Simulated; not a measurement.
# Calculated records

BaZn (Pm-3m): the cell at rest. It takes space group Pm-3m (No. 221, cubic). The conventional cell has a = 3.991 Å, b = 3.991 Å, c = 3.991 Å, α = 90.00°, β = 90.00°, γ = 90.00°. Nearest to Ba lie 8 Zn at 3.46 Å. Nearest to Zn lie 8 Ba at 3.46 Å. Farther neighbours are not listed. The calculation used DFT PBEsol, scalar-relativistic, plane waves, PAW; PAW set soft_1, with cutoff 420 eV, 12×12×12 k-mesh, Methfessel-Paxton occupations, smearing width 0.2 eV, PAW set soft 1 in one of its runs. The space group after relaxation (within 0.01 Å) is Pm-3m, the lattice constant a is 3.991 Å and the lattice constant b is 3.991 Å. The lattice constant c is 3.991 Å. The volume per atom is 31.8 Å³. It took 3 runs, 9.7 s in all on 4 threads of Arm Neoverse V2, shared host (the runs of this entry). The forces vanish by symmetry and the pressure is -0.003 GPa, within the tolerances set. The cell now holds 31.78 Å³/atom. The relaxation keeps the symmetry of its start, so it says nothing on stability against lower symmetry. Spin-orbit coupling is left out, which can matter for the heavy elements here. The PAW files were made for PBE and serve the other functionals too.

```xyz
2
Lattice="3.9907 0.0000 0.0000 0.0000 3.9907 0.0000 0.0000 0.0000 3.9907" Properties=species:S:1:pos:R:3 pbc="T T T"
Ba    0.0000    0.0000    0.0000
Zn    1.9953    1.9953    1.9953
```

[Logs are printed without paths, hosts, clocks, repeated set-up lines and the standing remarks that a program may print on its own settings, such as how far it seeks lower states.]

[Hosts, paths, dates, database ids (printed as entryN), source tags and the programs' standing remarks are cut or masked in the printed files.]
